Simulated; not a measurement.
# Li9S3N (Pm-3m):V_N, thermodynamic levels from a 104-atom cell, part 2 of 2

Wanted: the transition levels of a vacancy in Li9S3N (Pm-3m), from a cell of 104 host atoms with 1 N taken out.

Place-levels on PBEsol runs: charge-transition levels and formation energies with image-charge correction and potential alignment at the atomic sites.

So far: Starting point; Charge states.

## Step 3: Placing the levels, PBEsol

A charged cell interacts with its images and the background, and its potential has another zero than the host's. place-levels removes the first by a point-charge model, screened by the static dielectric constant since the ions have relaxed around the charge, and the second by comparing potentials at atoms far from the defect.

The host is a run of the defect-free crystal in the same cutoffs, grids and k-points, so that basis and sampling errors cancel in part in the differences. Its band edges come from a run of the primitive cell that searches the zone for them. Chemical potentials are energies per atom of N (N2 molecule), run with the same functional and cutoff.

levels.point.yaml

```yaml
host:
  run: host.point.run
  levels_from: { run: edges.point.run }
states: [q0_M1.point.run, qp1.point.run, qp2_M1.point.run, qp3.point.run, qp3_M2.point.run]
geometry_from:
  q0_M1.point.run: q0_M1.relax.run
  qp1.point.run: qp1.relax.run
  qp2_M1.point.run: qp2_M1.relax.run
  qp3.point.run: qp3.relax_smeared.run
  qp3_M2.point.run: qp3_M2.relax.run
  host.point.run: host.relax.run
chemical_potentials:
  "N":
    energy: -378.471758
    dataset: "<sha256 of the dataset>"
epsilon: 4.54
static_epsilon: 11.18
vertical:
  - { from: qp1.point.run, to: qp1.point_neutral.run }
  - { from: qp2_M1.point.run, to: qp2_M1.point_neutral.run }
  - { from: qp3.point.run, to: qp3.point_neutral.run }
  - { from: qp3_M2.point.run, to: qp3_M2.point_neutral.run }
```

Started as:

```bash
$ dft place-levels levels.point.yaml -- --threads 4 --pin off --max-ram 7536MiB
```

Numbers of over 12 decimals in the logs are rounded to 6 here.

Log:

```text
[... repeated set-up lines and file paths are left out, and long positions are rounded to six places ...]
(+3/+2) 0.000 eV above the valence edge (-0.579 eV without the band-filling correction), 2.365 eV under the conduction edge
(+2/+1) 0.316 eV above the valence edge, 2.050 eV under the conduction edge
(+1/0) 2.437 eV above the valence edge (+2.698 eV without the band-filling correction), in the conduction band
formation energy of charge +3: +0.823 eV with the Fermi level at the valence edge
formation energy of charge +2: +0.823 eV with the Fermi level at the valence edge
formation energy of charge +1: +1.139 eV with the Fermi level at the valence edge
formation energy of charge 0: +3.575 eV with the Fermi level at the valence edge
vertical +1 to 0: no energy, since no alignment is typed
  the change from vertical[0].from (qp1.point.run) to vertical[0].to (qp1.point_neutral.run): by its potential at epsilon 4.54 it stands at 0.500 0.500 0.500, with an rms radius of about 6.9 Å (4.0 4.0 4.0 Å across the planes of the cell's vectors); [...]
vertical +2 to 0: no energy, since no alignment is typed
  the change from vertical[1].from (qp2_M1.point.run) to vertical[1].to (qp2_M1.point_neutral.run): by its potential at epsilon 4.54 it stands at 0.500 0.500 0.500, with an rms radius of about 4.1 Å (2.3 2.3 2.3 Å across the planes of the cell's vectors); [...]
vertical +3 to 0: no energy, since no alignment is typed
  the change from vertical[2].from (qp3.point.run) to vertical[2].to (qp3.point_neutral.run): by its potential at epsilon 4.54 it stands at 0.500 0.500 0.500, with an rms radius of about 3.7 Å (2.2 2.2 2.2 Å across the planes of the cell's vectors); [...]
vertical +3 to 0: no energy, since no alignment is typed
  the change from vertical[3].from (qp3_M2.point.run) to vertical[3].to (qp3_M2.point_neutral.run): by its potential at epsilon 4.54 it stands at 0.500 0.500 0.500, with an rms radius of about 4.9 Å (2.8 2.8 2.8 Å across the planes of the cell's vectors); [...]
  edges by pbesol of host.levels_from (edges.point.run), its mesh sampled to repeats of 27.27 Å (the valence edge +0.075 eV and the conduction edge -0.572 eV from those of the host's own run), gap 2.365 eV; the host is sampled to repeats of 30.86 Å
  the defect's cells are sampled to repeats of 30.86 Å, like sampling
  charge +3: -38623.2133 eV with its correction of +1.064 eV, at epsilon 11.18, aligned at sites: -0.1476 eV, mean over 51 atomic sites at or beyond 5.45 Å from the defect at [0.5000, 0.5000, 0.5000], with +0.000000 for the charge's moments and without [...]
  states[4] (qp3_M2.point.run): levels filled in part (TS 0.013 eV): its energy is of no whole electron's
  charge +2: -38620.1068 eV with its correction of +0.554 eV, at epsilon 11.18, aligned at sites: -0.0579 eV, mean over 51 atomic sites at or beyond 5.45 Å from the defect at [0.5000, 0.5000, 0.5000], with +0.000000 for the charge's moments and without [...]
  charge +1: -38616.1060 eV with its correction of +0.106 eV, at epsilon 11.18, aligned at sites: -0.0614 eV, mean over 51 atomic sites at or beyond 5.45 Å from the defect at [0.5000, 0.5000, 0.5000], with +0.000000 for the charge's moments and without [...]
  charge 0: +0.000 eV for its dipole among its images, +0.000 omitted
  charge +3: states[3] (qp3.point.run) stands 0.021 eV higher, with a moment of 0.00 μB against 2.00
  of states[4] (qp3_M2.point.run): it parts from the run at its places by a charge that spreads by about 2.8 Å along one vector (1.9 Å or more is wide), by its potential at epsilon 4.54, taken for that of held ions (one typed too small widens it), where the [...]
  of states[2] (qp2_M1.point.run): it parts from the run at its places by a charge that spreads by about 2.3 Å along one vector (1.9 Å or more is wide), by its potential at epsilon 4.54, taken for that of held ions (one typed too small widens it), where the [...]
  of states[1] (qp1.point.run): it parts from the run at its places by a charge that spreads by about 4 Å along one vector (1.9 Å or more is wide), by its potential at epsilon 4.54, taken for that of held ions (one typed too small widens it), where the cell [...]
  of states[0] (q0_M1.point.run): a band-filling correction moves a carrier to the host's band edge, which changes its energy by -0.261 eV; its displacements don't fall off away from the defect: farther atoms stand 0.023 Å off the host's places. [...]
  of states[3] (qp3.point.run): it parts from the run at its places by a charge that spreads by about 2.2 Å along one vector (1.9 Å or more is wide), by its potential at epsilon 4.54, taken for that of held ions (one typed too small widens it), where the cell [...]
  of vertical[0].from (qp1.point.run): its displacements don't fall off away from the defect: farther atoms stand 0.019 Å off the host's places. [...]
  vertical[0].to (qp1.point_neutral.run): levels filled in part (TS 0.014 eV): its energy is of no whole electron's
  of vertical[0].to (qp1.point_neutral.run): its displacements don't fall off away from the defect: farther atoms stand 0.019 Å off the host's places. [...]
  of vertical[1].from (qp2_M1.point.run): its displacements don't fall off away from the defect: farther atoms stand 0.033 Å off the host's places. [...]
  vertical[1].to (qp2_M1.point_neutral.run): levels filled in part (TS 0.014 eV): its energy is of no whole electron's
  of vertical[1].to (qp2_M1.point_neutral.run): its displacements don't fall off away from the defect: farther atoms stand 0.033 Å off the host's places. [...]
  of vertical[2].from (qp3.point.run): its displacements don't fall off away from the defect: farther atoms stand 0.046 Å off the host's places. [...]
  vertical[2].to (qp3.point_neutral.run): levels filled in part (TS 0.014 eV): its energy is of no whole electron's
  of vertical[2].to (qp3.point_neutral.run): its displacements don't fall off away from the defect: farther atoms stand 0.046 Å off the host's places. [...]
  vertical[3].from (qp3_M2.point.run): levels filled in part (TS 0.013 eV): its energy is of no whole electron's
  of vertical[3].from (qp3_M2.point.run): its displacements don't fall off away from the defect: farther atoms stand 0.025 Å off the host's places. [...]
  vertical[3].to (qp3_M2.point_neutral.run): levels filled in part (TS 0.009 eV): its energy is of no whole electron's
  of vertical[3].to (qp3_M2.point_neutral.run): its displacements don't fall off away from the defect: farther atoms stand 0.025 Å off the host's places. [...]
```

The job ended after 0.62 s (4 threads of Intel Xeon 6975P-C (Granite Rapids), shared host).

Under PBEsol the gap is 2.37 eV, (+3/+2) 0.00 (with band filling), (+2/+1) 0.32, (+1/0) 2.44 (outside the gap) (with band filling) eV.

Levels between the charges placed, in eV above the valence top:

|  | gap (eV) | (+3/+2) | (+2/+1) | (+1/0) |
| --- | --- | --- | --- | --- |
| PBEsol | 2.37 | 0.00 | 0.32 | 2.44 |

Corrections by state:

| charge | moment (μB) | image terms and alignment (eV) | band filling (eV) | ε used | over the lowest of its charge, as the program ranks them, band filling apart (eV) |
| --- | --- | --- | --- | --- | --- |
| +3 | 2.0 | 1.064 | -0.579 | 11.18 | 0.000 |
| +2 | 1.0 | 0.554 | - | 11.18 | 0.000 |
| +1 | 0.0 | 0.106 | - | 11.18 | 0.000 |
| 0 | 1.0 | 0.000 | -0.261 | - | 0.000 |
| +3 | 0.0 | 1.292 | - | 11.18 | 0.021 |

The charged structures listed were also run neutral, and place-levels reads from each pair, by the potential or the spins, how wide the charge is by which they differ; that can be the carrier of either run.

| charge | rms radius (Å) | spread where it is widest against the cell (Å) | wide from (Å) | reading |
| --- | --- | --- | --- | --- |
| +3 | 4.9 | 2.85 | 1.89 | wide |
| +2 | 4.1 | 2.35 | 1.89 | wide |
| +1 | 6.9 | 3.98 | 1.89 | wide |

The neutral runs of these pairs need not share the spin of the lowest neutral state, and very wide values only mean spread over the cell.

From the program's caveats on the states, each cut to its opening words:

- charge +3 (2 μB): it parts from the run at its places by a charge that spreads by about 2.8 Å along one vector (1.9 Å or more is wide), by its potential at epsilon 4.54, taken [...]
- charge +3 (2 μB): a band-filling correction moves a carrier to the host's band edge, which changes its energy by -0.579 eV
- charge +3 (2 μB): its displacements don't fall off away from the defect: farther atoms stand 0.025 Å off the host's places
- charge +3 (2 μB): its moments are held at its close (magnetization.spin_locking), by a field of 0.069 eV a Bohr magneton, and its energy and levels are of the state that this [...]
- charge +2 (1 μB): it parts from the run at its places by a charge that spreads by about 2.3 Å along one vector (1.9 Å or more is wide), by its potential at epsilon 4.54, taken [...]
- charge +2 (1 μB): its displacements don't fall off away from the defect: farther atoms stand 0.033 Å off the host's places
- charge +1: it parts from the run at its places by a charge that spreads by about 4 Å along one vector (1.9 Å or more is wide), by its potential at epsilon 4.54, taken for [...]
- charge +1: its displacements don't fall off away from the defect: farther atoms stand 0.019 Å off the host's places
- charge 0 (1 μB): a band-filling correction moves a carrier to the host's band edge, which changes its energy by -0.261 eV
- charge 0 (1 μB): its displacements don't fall off away from the defect: farther atoms stand 0.023 Å off the host's places
- charge +3: it parts from the run at its places by a charge that spreads by about 2.2 Å along one vector (1.9 Å or more is wide), by its potential at epsilon 4.54, taken [...]
- charge +3: its displacements don't fall off away from the defect: farther atoms stand 0.046 Å off the host's places

Chemical potentials of the elements' reference phases, run alike. Formation energy by charge state (elemental references; gap 2.37 eV):

| charge | at valence top (eV) | at conduction bottom (eV) | correction included (eV) |
| --- | --- | --- | --- |
| +3 | 0.82 | 7.92 | 0.49 |
| +2 | 0.82 | 5.55 | 0.55 |
| +1 | 1.14 | 3.50 | 0.11 |
| 0 | 3.58 | 3.58 | -0.26 |

(Fermi level (eV), lowest formation energy (eV)): (0.00, 0.82), (0.21, 1.25), (0.43, 1.57), (0.64, 1.78), (0.86, 2.00), (1.07, 2.21), (1.29, 2.43), (1.51, 2.64), (1.72, 2.86), (1.94, 3.07), (2.15, 3.29), (2.37, 3.50)

## Step 4: place-levels, LDA

LDA on the same structure is run to see how far the result rests on the functional, though not on the errors that semilocal functionals share; the sampling changes too, to one point at (¼, ¼, ¼), so differences hold both changes.

qp1.lda/input.yaml

```yaml
crystal:
  checkpoint: "../qp1.relax.run"
  host: checkpoint
total_charge: 1
basis:
  ecutwfc: 420
  xc_grid: 2
hamiltonian:
  xc: lda
kpoints:
  mp_grid: { grid: [1, 1, 1], shift: [0.25, 0.25, 0.25] }
scf:
  occupations: { method: fermi_dirac, width: 0.01 }
  max_iter: 100
output:
  forces: true
  eigenvalues: true
  charged_corrections:
    epsilon: 4.54
    static_epsilon: 11.18
    defect_position: [0.5, 0.5, 0.5]
checkpoint:
  write: "../qp1.lda.run"
  compress: false
  write_wavefunctions: false
  write_every: 100000
```

Run time: 10 s. Hardware: 4 threads; peak memory 2.1 GiB; 39 s of CPU time.

levels.lda.yaml

```yaml
host:
  run: host.lda.run
  levels_from: { run: edges.lda.run }
states: [q0_M1.lda.run, qp1.lda.run, qp2_M1.lda.run, qp3.lda.run, qp3_M2.lda.run]
geometry_from:
  q0_M1.lda.run: q0_M1.relax.run
  qp1.lda.run: qp1.relax.run
  qp2_M1.lda.run: qp2_M1.relax.run
  qp3.lda.run: qp3.relax_smeared.run
  qp3_M2.lda.run: qp3_M2.relax.run
  host.lda.run: host.relax.run
chemical_potentials:
  "N":
    energy: -373.57575
    dataset: "<sha256 of the dataset>"
```

Started as:

```bash
$ dft place-levels levels.lda.yaml -- --threads 4 --pin off --max-ram 7536MiB
```

Log:

```text
(+3/+2) 0.137 eV beneath the valence edge (-0.378 eV without the band-filling correction), in the valence band
(+2/+1) 0.364 eV above the valence edge, 2.000 eV under the conduction edge
[...]
formation energy of charge +3: +1.195 eV with the Fermi level at the valence edge
formation energy of charge +2: +1.058 eV with the Fermi level at the valence edge
formation energy of charge +1: +1.422 eV with the Fermi level at the valence edge
formation energy of charge 0: +3.836 eV with the Fermi level at the valence edge
  edges by lda of host.levels_from (edges.lda.run), its mesh sampled to repeats of 27.27 Å (the valence edge +0.076 eV and the conduction edge -0.571 eV from those of the host's own run), gap 2.363 eV; the host is sampled to repeats of 15.43 Å
[... the lines on each state left out ...]
```

The job ended after 0.31 s (4 threads).

Under LDA the gap is 2.36 eV, (+3/+2) -0.14 (outside the gap) (with band filling), (+2/+1) 0.36, (+1/0) 2.41 (outside the gap) (with band filling) eV; the stage before (PBEsol, at other k-points) gave a gap of 2.37 eV and levels within 0.14 eV of these.

## Step 5: Cost and result

Levels between neighbouring charges, in eV above each run's own valence top:

|  | gap (eV) | (+3/+2) | (+2/+1) | (+1/0) | CPU time a state at this stage (restarts are quicker than cold starts) |
| --- | --- | --- | --- | --- | --- |
| PBEsol, 2×2×2 shifted mesh | 2.37 | 0.00 | 0.32 | 2.44 | 8.8 min |
| LDA on PBEsol structures, (¼, ¼, ¼) | 2.36 | -0.14 | 0.36 | 2.41 | 94 s |

## Step 6: What came out

| Property | Result |
| --- | --- |
| gap of the host | 2.37 eV (PBEsol) |
| level (plus 3/plus 2) | 0.00 eV above the valence top (-0.58 eV above the valence top without the band-filling term) |
| level (plus 2/plus 1) | 0.32 eV above the valence top |
| level (plus 1/0) | 2.44 eV above the valence top, past the conduction bottom (2.70 eV above the valence top without the band-filling term) |
| lowest of the charges placed, just above the valence top (0.02 eV) | +2 |
| lowest of the charges placed, just below the conduction bottom (0.02 eV) | +1 |
| lowest formation energy at mid-gap of the charges run, elemental references | 2.32 eV |

**Reading.** Of the charges placed (0, +1, +2 and +3), the lowest changes at 0.32 eV (+2/+1) above the valence top, in a gap of 2.37 eV. (+2/+1) lies nearer to a band edge than the share of the finite-size correction in it (0.45 eV), and that correction holds for a localised charge alone. Charges below 0 were not placed, so these runs say nothing of levels that involve them. States placed: +3 at 2 μB and 0 μB; +2 at 1 μB; +1 at 0 μB; 0 at 1 μB. Other spin states or structures, where not listed, weren't placed. The program finds carriers beyond a band edge of the host and adds a band-filling term at charge 0 (-0.26 eV) and +3 (-0.58 eV); steps to such a charge show no bound level, and a defect level inside a band would be read the same way. What this leaves open: PBEsol makes the gap too small and tends to spread out bound carriers; where a gas molecule sets a chemical potential or the host's formation energy, its binding is uncorrected.

[Logs are printed without paths, hosts, clocks, repeated set-up lines and the standing remarks that a program may print on its own settings, such as how far it seeks lower states.]

[Hosts, paths, dates, database ids (printed as entryN), source tags and the programs' standing remarks are cut or masked in the printed files.]

[Where a table of states has a column of steps, it counts the stored structures, which are thinned; the runs took as many ionic steps or more.]

[A defect's name tells the site on which it was built; relaxed atoms can leave that site.]

[For some hosts the program warned that the k-mesh of the response run may be too coarse for force constants and the static dielectric constant; such warnings are not shown here.]
